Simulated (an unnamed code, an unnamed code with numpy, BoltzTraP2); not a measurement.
# Carriers in TaCuN2, part 3 of 4

Aim: where do the bands of TaCuN2 have their extrema, how heavy are electrons and holes, and what Seebeck coefficient follows?

unnamed code; DFT PBEsol, scalar-relativistic, plane waves, PAW.

So far. Step 6 (Bands over the whole zone): The path shows an indirect gap of 0.37 eV (valence top at T, conduction bottom at L). The least direct gap is 0.76 eV. Step 9 (Effective masses): The refined gap is 0.374 eV, 32 meV under the value on the ground-state mesh, which misses an extremum. Spin–orbit coupling is left out, and with these heavy atoms it can move the edges and change the masses.

## (10) Boltzmann transport at constant relaxation time

Boltzmann transport with one relaxation time: doping only moves the chemical potential, and τ drops out of the Seebeck and Hall coefficients.

This step: DFT PBEsol, scalar-relativistic, plane waves, PAW (unnamed code with numpy post-processing).

Numbers from this step:

| Property | Result |
| --- | --- |
| hole density-of-states mass at 300 K | 0.585 m_e, all valleys |
| electron density-of-states mass at 300 K | 1.53 m_e, all valleys; rough where light |
| gap used | 0.3745 eV |

Rigid bands, constant relaxation time; rows that the mesh does not resolve are left out; y agrees with x. Transport, by row, the first 40 of 48 rows:

| T (K) | doping (cm^-3, + holes) | mu - E_VBM (eV) | S x (uV/K) | S z (uV/K) | sigma/tau x (1/(Ω m s)) | sigma/tau z (1/(Ω m s)) | kappa_e/tau x (W/(m K s)) | kappa_e/tau z (W/(m K s)) | S² sigma/tau x (W/(m K² s)) | S² sigma/tau z (W/(m K² s)) | R_H, B along z (cm³/C) | Lorenz number (1e-8 V²/K²) | conductivity mass (m_e) | minority/majority carriers | mean S with tau ~ 1/DOS (uV/K) |
| --- | --- | --- | --- | --- | --- | --- | --- | --- | --- | --- | --- | --- | --- | --- | --- |
| 300 | -1.00e21 | 0.5566 | -50.3 | -48 | 6.70e19 | 4.94e19 | 4.49e14 | 3.30e14 | 1.69e11 | 1.14e11 | -0.0058 | 2.23 | 0.461 | 5.00e-12 | -33.1 |
| 300 | -3.00e20 | 0.454 | -116.9 | -114.9 | 2.25e19 | 1.71e19 | 1.29e14 | 9.69e13 | 3.08e11 | 2.25e11 | -0.0198 | 1.91 | 0.409 | 8.80e-10 | -91.7 |
| 300 | -1.00e20 | 0.4049 | -197.6 | -195.3 | 7.84e18 | 6.02e18 | 4.21e13 | 3.19e13 | 3.06e11 | 2.30e11 | -0.0603 | 1.78 | 0.39 | 1.80e-8 | -148.4 |
| 300 | -3.00e19 | 0.3662 | -293.3 | -290.7 | 2.41e18 | 1.86e18 | 1.28e13 | 9.80e12 | 2.07e11 | 1.57e11 | -0.202 | 1.77 | 0.38 | 2.60e-7 | -221.7 |
| 300 | -1.00e19 | 0.3355 | -384.6 | -381.9 | 8.09e17 | 6.26e17 | 4.34e12 | 3.32e12 | 1.20e11 | 9.13e10 | -0.609 | 1.78 | 0.377 | 2.60e-6 | -304 |
| 300 | -3.00e18 | 0.3035 | -487 | -484.3 | 2.44e17 | 1.89e17 | 1.32e12 | 1.01e12 | 5.78e10 | 4.42e10 | -2.03 | 1.8 | 0.375 | 3.00e-5 | -402.7 |
| 300 | -1.00e18 | 0.2749 | -580.8 | -578.2 | 8.13e16 | 6.30e16 | 4.60e11 | 3.46e11 | 2.74e10 | 2.10e10 | -6.09 | 1.87 | 0.375 | 2.70e-4 | -493.9 |
| 300 | -1.00e17 | 0.2159 | -728.5 | -742.2 | 8.59e15 | 6.59e15 | 2.55e11 | 1.42e11 | 4.56e9 | 3.63e9 | -54 | 9.16 | 0.365 | 0.026 | -499.2 |
| 300 | 1.00e17 | 0.1213 | 580.1 | 564 | 9.72e15 | 5.00e15 | 2.37e11 | 1.69e11 | 3.27e9 | 1.59e9 | 62 | 8.78 | 0.355 | 0.026 | 562 |
| 300 | 1.00e18 | 0.0617 | 422 | 424.8 | 9.25e16 | 4.71e16 | 5.23e11 | 2.80e11 | 1.65e10 | 8.49e9 | 6.76 | 1.91 | 0.364 | 2.60e-4 | 374.2 |
| 300 | 3.00e18 | 0.0317 | 329.1 | 332.2 | 2.77e17 | 1.41e17 | 1.53e12 | 8.06e11 | 3.00e10 | 1.56e10 | 2.25 | 1.85 | 0.365 | 2.80e-5 | 281.9 |
| 300 | 1.00e19 | -0.0048 | 230.2 | 233.5 | 9.16e17 | 4.68e17 | 5.15e12 | 2.72e12 | 4.86e10 | 2.55e10 | 0.675 | 1.89 | 0.368 | 2.00e-6 | 185.5 |
| 300 | 3.00e19 | -0.048 | 147.9 | 151.7 | 2.69e18 | 1.39e18 | 1.60e13 | 8.52e12 | 5.89e10 | 3.19e10 | 0.223 | 1.99 | 0.375 | 1.30e-7 | 108.4 |
| 300 | 1.00e20 | -0.1241 | 78 | 82.8 | 8.36e18 | 4.47e18 | 5.50e13 | 3.02e13 | 5.09e10 | 3.06e10 | 0.0661 | 2.21 | 0.399 | 2.00e-9 | 46.9 |
| 300 | 3.00e20 | -0.2483 | 40.7 | 49.4 | 2.15e19 | 1.26e19 | 1.55e14 | 9.77e13 | 3.56e10 | 3.07e10 | 0.0216 | 2.45 | 0.456 | 5.40e-12 | 14.5 |
| 300 | 1.00e21 | -0.4019 | 55.1 | 90 | 5.01e19 | 4.38e19 | 4.04e14 | 3.57e14 | 1.52e11 | 3.55e11 | 0.00597 | 2.7 | 0.587 | 4.30e-15 | -63.3 |
| 600 | -1.00e21 | 0.5462 | -95.2 | -91.2 | 6.42e19 | 4.69e19 | 7.58e14 | 5.41e14 | 5.81e11 | 3.90e11 | -0.00581 | 1.96 | 0.482 | 8.80e-7 | -66.5 |
| 600 | -3.00e20 | 0.4274 | -181.3 | -177.8 | 2.10e19 | 1.57e19 | 2.17e14 | 1.58e14 | 6.92e11 | 4.98e11 | -0.0197 | 1.71 | 0.438 | 2.90e-5 | -147.2 |
| 600 | -1.00e20 | 0.3544 | -270.3 | -267 | 7.23e18 | 5.44e18 | 7.28e13 | 5.28e13 | 5.28e11 | 3.88e11 | -0.0596 | 1.66 | 0.425 | 3.60e-4 | -226.7 |
| 600 | -3.00e19 | 0.2866 | -366.7 | -364.8 | 2.21e18 | 1.67e18 | 2.88e13 | 1.97e13 | 2.97e11 | 2.22e11 | -0.195 | 2.12 | 0.418 | 0.0044 | -299.4 |
| 600 | -1.00e19 | 0.23 | -418.7 | -427.6 | 7.95e17 | 5.94e17 | 2.92e13 | 1.75e13 | 1.39e11 | 1.09e11 | -0.499 | 5.79 | - | 0.038 | -232.9 |
| 600 | -3.00e18 | 0.1804 | -304.6 | -357.7 | 3.82e17 | 2.69e17 | 4.89e13 | 2.90e13 | 3.54e10 | 3.45e10 | -0.552 | 20.4 | - | 0.25 | 85.4 |
| 600 | -1.00e18 | 0.1575 | -144.1 | -223.1 | 3.24e17 | 2.15e17 | 5.63e13 | 3.52e13 | 6.73e9 | 1.07e10 | -0.0671 | 28.5 | - | 0.61 | 219.6 |
| 600 | -1.00e17 | 0.146 | -47.8 | -131.4 | 3.19e17 | 2.04e17 | 5.70e13 | 3.68e13 | 7.27e8 | 3.53e9 | 0.276 | 29.9 | - | 0.95 | 261.7 |
| 600 | 1.00e17 | 0.1434 | -26 | -109.5 | 3.20e17 | 2.03e17 | 5.68e13 | 3.70e13 | 2.16e8 | 2.44e9 | 0.352 | 29.8 | - | 0.95 | 268.9 |
| 600 | 1.00e18 | 0.1319 | 66.7 | -11.2 | 3.34e17 | 2.04e17 | 5.47e13 | 3.68e13 | 1.49e9 | 25400000 | 0.656 | 28 | - | 0.61 | 292 |
| 600 | 3.00e18 | 0.1084 | 207.3 | 158.3 | 4.11e17 | 2.36e17 | 4.56e13 | 3.25e13 | 1.77e10 | 5.92e9 | 0.943 | 19.5 | - | 0.25 | 304.1 |
| 600 | 1.00e19 | 0.0561 | 285.6 | 286.4 | 8.95e17 | 4.87e17 | 2.83e13 | 2.05e13 | 7.30e10 | 3.99e10 | 0.598 | 5.64 | - | 0.035 | 257.1 |
| 600 | 3.00e19 | -0.0086 | 228 | 241.5 | 2.48e18 | 1.35e18 | 3.55e13 | 2.45e13 | 1.29e11 | 7.88e10 | 0.222 | 2.52 | 0.403 | 0.0035 | 176.7 |
| 600 | 1.00e20 | -0.1011 | 146.1 | 165.9 | 7.73e18 | 4.36e18 | 1.04e14 | 7.50e13 | 1.65e11 | 1.20e11 | 0.067 | 2.39 | 0.426 | 1.70e-4 | 92.2 |
| 600 | 3.00e20 | -0.221 | 98.1 | 132.7 | 1.97e19 | 1.25e19 | 3.17e14 | 2.56e14 | 1.90e11 | 2.21e11 | 0.0224 | 2.85 | 0.488 | 5.70e-6 | 29.5 |
| 600 | 1.00e21 | -0.3614 | 95 | 136.2 | 4.54e19 | 4.00e19 | 7.64e14 | 6.39e14 | 4.10e11 | 7.41e11 | 0.00664 | 2.76 | 0.646 | 1.10e-7 | -38.3 |
| 900 | -1.00e21 | 0.5257 | -131 | -124.8 | 6.07e19 | 4.37e19 | 1.01e15 | 6.77e14 | 1.04e12 | 6.81e11 | -0.0058 | 1.81 | 0.512 | 8.60e-5 | -93.3 |
| 900 | -3.00e20 | 0.3851 | -221.9 | -216.8 | 1.97e19 | 1.45e19 | 3.17e14 | 2.18e14 | 9.69e11 | 6.80e11 | -0.0195 | 1.76 | 0.472 | 0.0018 | -177 |
| 900 | -1.00e20 | 0.2876 | -297.7 | -295.1 | 6.94e18 | 5.12e18 | 1.84e14 | 1.24e14 | 6.15e11 | 4.45e11 | -0.0548 | 2.88 | 0.453 | 0.018 | -208 |
| 900 | -3.00e19 | 0.2013 | -284.9 | -296 | 2.78e18 | 2.01e18 | 2.60e14 | 1.75e14 | 2.26e11 | 1.76e11 | -0.0992 | 10.2 | - | 0.16 | -39.4 |
| 900 | -1.00e19 | 0.1552 | -164.2 | -188 | 2.03e18 | 1.41e18 | 3.32e14 | 2.32e14 | 5.46e10 | 4.97e10 | -0.0478 | 18.2 | - | 0.5 | 109.2 |
| 900 | -3.00e18 | 0.1359 | -86.7 | -111.8 | 1.92e18 | 1.30e18 | 3.47e14 | 2.48e14 | 1.44e10 | 1.63e10 | 0.00313 | 20.4 | - | 0.81 | 152.9 |
| 900 | -1.00e18 | 0.1302 | -62.5 | -87.1 | 1.91e18 | 1.29e18 | 3.49e14 | 2.51e14 | 7.46e9 | 9.75e9 | 0.0197 | 20.7 | - | 0.93 | 162.8 |
| 900 | -1.00e17 | 0.1276 | -51.6 | -75.7 | 1.91e18 | 1.28e18 | 3.49e14 | 2.52e14 | 5.07e9 | 7.33e9 | 0.0273 | 20.7 | - | 0.99 | 166.9 |

Mean of the diagonal. Seebeck coefficient against p-type doping:

```csv
p-type doping (cm^-3),300 K (μV/K),600 K (μV/K),900 K (μV/K)
1.0e17,575,-53.8,-57.1
1.0e18,423,40.8,-45.9
3.0e18,330,191,-21.2
1.0e19,231,286,59.7
3.0e19,149,232,192
1.0e20,79.6,153,221
3.0e20,43.6,110,179
1.0e21,66.7,109,148
```

Table of density of states by energy, zero at the valence-band maximum; read off at these points:

energy (eV), density of states (states/eV/cell) and a bar:
```
    -1.50       6.60 ##############################
    -1.40       4.82 ######################
    -1.32       5.37 ########################
    -1.30       4.94 ######################
    -1.20       4.36 ####################
    -1.10       4.18 ###################
    -1.00       4.06 ##################
    -0.92       4.73 ######################
    -0.90       4.52 #####################
    -0.80       3.75 #################
    -0.70       3.15 ##############
    -0.60       2.91 #############
    -0.50       1.41 ######
    -0.40       0.56 ###
    -0.30       0.10 
    -0.20       0.07 
    -0.10       0.05 
     0.00       0.01 
     0.10       0.00 
     0.20       0.00 
     0.30       0.00 
     0.40       0.08 
     0.50       0.34 ##
     0.60       0.44 ##
     0.70       0.53 ##
     0.80       0.66 ###
     0.90       0.86 ####
     1.00       1.07 #####
     1.10       1.37 ######
     1.20       2.08 #########
     1.30       2.62 ############
     1.38       3.11 ##############
     1.40       3.07 ##############
     1.50       2.68 ############
     1.60       2.69 ############
     1.70       2.11 ##########
     1.80       1.38 ######
```

The hot, lightly doped rows show conduction by both carriers. Its onset is set by the gap, which a semilocal level does not get right.

Settings: bands on 18×18×18 points, 3226 star functions (5 a point), sums on 120×120×120; no shift of the gap.

The thermal density-of-states mass of electrons, 1.5 mₑ, differs from 0.96 mₑ from the curvature and the valley count: further valleys within a few kT add their states.

## (11) BoltzTraP2

A public code on the same bands checks the own sums.

This step: DFT PBEsol, scalar-relativistic, plane waves, PAW; rigid bands, constant relaxation time (BoltzTraP2 26.3.1).

Command:

```console
$ btp2 -vv -n 2 interpolate -m 10 -e -0.1 -E 0.1 boltztrap.boltztrap
$ btp2 -vv -n 2 integrate interpolation.bt2 200:900:200
```

Numbers of over 12 decimals in the logs are rounded to 6 here.

Output:

```text
[... loader messages cut ...]
INFO    │ successfully loaded a VASP calculation
INFO    │ Fermi energy: 0.489856
INFO    │ Number of independent second-order linear response tensors: 2
INFO    │ Nvalence (before BANDANA) = 42.0
INFO    │ BANDANA output
INFO    │ 14 0.327910 0.395615 True
INFO    │ 15 0.351583 0.408608 True
INFO    │ 16 0.373191 0.411405 True
INFO    │ 17 0.405758 0.427296 True
INFO    │ 18 0.408750 0.445330 True
INFO    │ 19 0.418853 0.482978 True
INFO    │ 20 0.428128 0.482978 True
INFO    │ 21 0.496739 0.549465 True
INFO    │ 22 0.525733 0.607942 True
INFO    │ 23 0.537820 0.617725 True
INFO    │ Nvalence (after BANDANA chops off low and high lying bands) = 14.0
INFO    │ there are 580 irreducible k points in the input
INFO    │ 5800 irreducible k points have been requested
INFO    │ 12 unique rotations
INFO    │ 69600 total k points in the sphere
INFO    │ 6026 irreducible k points have been generated
INFO    │ the interpolation took 2.72 s
INFO    │ about to save the results to <dir>
INFO    │ saving the results took 0.464 s
INFO    │ successfully loaded a BT2 calculation
INFO    │ Fermi energy: 0.489856
INFO    │ sucessfully loaded interpolation.bt2
INFO    │ rebuilding the bands took 4.24 s
INFO    │ computing the DOS took 2.82 s
INFO    │ smoothing the DOS took 0.00105 s
INFO    │ Temperatures: [200. 400. 600. 800.]
INFO    │ Fermi level from DFT: 0.489856
INFO    │ Refined Fermi level: 0.489824
INFO    │ Intrinsic chemical potential for each T: [0.48982412 0.48982412 0.48829325 0.48781739]
INFO    │ Chemical potentials: [0.35148347 0.35180003 0.3521166  0.35243317 0.35274974 0.35306631
INFO    │  ...
INFO    │ computing the FD moments took 0.56 s
INFO    │ trace output file: interpolation.trace
INFO    │ conductivity/seebeck output file: interpolation.condtens
INFO    │ Hall coefficient output file: interpolation.halltens
INFO    │ JSON output file: interpolation.btj
```

Elapsed: 16 s, on 2 threads of Intel Xeon Platinum 8259CL at 2.50GHz (Skylake/Cascade Lake), shared host; peak memory 1.2 GiB; 22 s of CPU time.

[end of part 3 of 4]

[Launcher and loader lines and one remark on files are left out of these logs.]

[Logs are printed without paths, hosts, clocks, repeated set-up lines and the standing remarks that a program may print on its own settings, such as how far it seeks lower states.]

[Hosts, paths, dates, database ids (printed as entryN), source tags and the programs' standing remarks are cut or masked in the printed files.]
